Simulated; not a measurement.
Planning a run of the program on SnPS3 (Pc). The input:

```yaml
crystal:
  lattice:
    - [6.513, 0.0, 0.0]
    - [0.0, 7.488, 0.0]
    - [-6.3247841141, 0.0, 9.3761110691]
  atoms:
    - { symbol: Sn, position: [0.8046, 0.3856, 0.527] }
    - { symbol: Sn, position: [0.8046, 0.6144, 0.027] }
    - { symbol: Sn, position: [0.2409, 0.1245, 0.0279] }
    - { symbol: Sn, position: [0.2409, 0.8755, 0.5279] }
    - { symbol: P, position: [0.8728, 0.8608, 0.6836] }
    - { symbol: P, position: [0.8728, 0.1392, 0.1836] }
    - { symbol: P, position: [0.1266, 0.6447, 0.8174] }
    - { symbol: P, position: [0.1266, 0.3553, 0.3174] }
    - { symbol: S, position: [0.1021, 0.0517, 0.6942] }
    - { symbol: S, position: [0.1021, 0.9483, 0.1942] }
    - { symbol: S, position: [0.9025, 0.448, 0.805] }
    - { symbol: S, position: [0.9025, 0.552, 0.305] }
    - { symbol: S, position: [0.7038, 0.9462, 0.7788] }
    - { symbol: S, position: [0.7038, 0.0538, 0.2788] }
    - { symbol: S, position: [0.3652, 0.7437, 0.0149] }
    - { symbol: S, position: [0.3652, 0.2563, 0.5149] }
    - { symbol: S, position: [0.6407, 0.7511, 0.4898] }
    - { symbol: S, position: [0.6407, 0.2489, 0.9898] }
    - { symbol: S, position: [0.2859, 0.5633, 0.7147] }
    - { symbol: S, position: [0.2859, 0.4367, 0.2147] }
kpoints:
  mp_grid: { grid: [4, 4, 4] }
  band_path:
    path:
      - [0.0, 0.0, 0.0]
      - [0.0, 0.5, 0.0]
      - [0.0, 0.5, 0.5]
      - [0.0, 0.0, 0.5]
      - [0.0, 0.0, 0.0]
      - [-0.5, 0.0, 0.5]
      - [-0.5, 0.5, 0.5]
      - [0.0, 0.5, 0.0]
      - [-0.5, 0.5, 0.0]
      - [-0.5, 0.0, 0.0]
      - [0.0, 0.0, 0.0]
    npoints: 10
hamiltonian:
  xc: lda
scf:
  occupations: { method: fermi_dirac, width: 0.02 }
  n_extra_bands: 10
output:
  eigenvalues: true
  write_density: true
  write_potential: true
  elf: true
  volumetric_format: npy
```

```sh
dft run input.yaml --threads 3 --pin off --max-ram 92160MiB --backend cuda --events-out ev --progress --plain --runs-dir out --devices 1 --max-vram 13GiB
```

Q: How long will it take on 1 × NVIDIA H100 80GB HBM3 (shared by 6 runs) with 3 threads of AMD EPYC 7R13 (Zen 3), shared host, and how much memory?

It took 19 s; on shared hardware allow 9.3 s to 37 s. Peak host memory was 1.5 GiB. The sizes that set the cost: 8927 plane waves a state, 30 irreducible k points and 8 SCF cycles.

[Paths, hosts, dates, memory and timing lines, banners, echoed tables and standing remarks are left out of the program output.]

[Logs are printed without paths, hosts, clocks, repeated set-up lines and the standing remarks that a program may print on its own settings, such as how far it seeks lower states.]

[Runs of the session that timed out or met a known fault of the program may be left out.]

[Cells called generated may have been cut or substituted from an entry of the Crystallography Open Database or the Materials Project.]

[Hosts, paths, dates, database ids (printed as entryN), source tags and the programs' standing remarks are cut or masked in the printed files.]
